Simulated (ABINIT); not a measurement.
Cl (Cmce), treated twice.

Symmetry: Cmce, No. 64, orthorhombic system. The conventional cell has a = 6.290 Å, b = 4.500 Å, c = 8.210 Å, α = 90.00°, β = 90.00°, γ = 90.00°. Nearest to Cl lie 1 Cl at 2.02 Å.

```xyz
4
Lattice="3.1450 -2.2500 0.0000 3.1450 2.2500 0.0000 0.0000 0.0000 8.2100" Properties=species:S:1:pos:R:3 pbc="T T T"
Cl    3.1450   -1.6650    0.8210
Cl    3.1450   -0.5850    4.9260
Cl    3.1450    1.6650    7.3890
Cl    3.1450    0.5850    3.2840
```

The cell and positions come from the Crystallography Open Database and are kept as given unless a step says otherwise.

The first (ABINIT, G0W0 on PBE, norm-conserving files, 4×4×2 mesh, 155 bands, screening to 130.6 eV, Godby-Needs plasmon pole) moved the gap on the mesh from 2.47 eV to 5.63 eV.

**Question.** What gap does the second give (ABINIT, evGW on PBE, norm-conserving files, 4×4×2 mesh, 155 bands, screening to 130.6 eV, Godby-Needs plasmon pole, carried to self-consistency)?

6.81 eV, that is +1.18 eV from the first. Updating W too weakens the screening and widens the gap further.

The 4×4×2 mesh is coarse for this cell, which bears on the long-range parts of exchange and screening.

In the updated screening the q = 0 part is built from Kohn-Sham bands under a rigid shift, the other q from the quasiparticle levels.

Measured cost of this study's runs, whether or not they are used above (ABINIT, PBE, Cl, 4 atoms, cutoff 25 Ha), all on 4 MPI ranks of Arm Neoverse V1, shared host:

| run | k-mesh | bands | screening cutoff | frequencies | runs | wall time |
| --- | --- | --- | --- | --- | --- | --- |
| SCF | 6×6×4 | – | – | – | 1 | 32 s |
| states at fixed density | 4×4×2 | 163 | – | – | 1 | 4.3 min |
| screening | 4×4×2 | 155 | 4.8 Ha | plasmon pole | 1 | 2.4 min |
| G0W0 self-energy | 4×4×2 | 155 | 4.8 Ha | plasmon pole | 1 | 36 s |
| screening, one cycle | 4×4×2 | 155 | 4.8 Ha | plasmon pole | 6 | 27 s to 2.2 min each |
| evGW self-energy, one cycle | 4×4×2 | 155 | 4.8 Ha | plasmon pole | 3 | 22 min each |

Each time is that of one step. Some steps read the files of earlier runs, which need not all be listed here.

[Paths, hosts, dates, memory and timing lines, banners, echoed tables and standing remarks are left out of the program output.]

[Logs are printed without paths, hosts, clocks, repeated set-up lines and the standing remarks that a program may print on its own settings, such as how far it seeks lower states.]

[Runs of the session that timed out or met a known fault of the program may be left out.]

[Hosts, paths, dates, database ids (printed as entryN), source tags and the programs' standing remarks are cut or masked in the printed files.]

[G0W0 gaps are taken among the corrected bands and points alone; a level outside them can change the order at an edge.]

[Where the unnamed code stands beside ABINIT at settings called matched, ABINIT's density can come from a denser mesh and the files from another edition; pairs whose starting gaps differed by over 0.03 eV were left out, so agreement reads better than it is.]
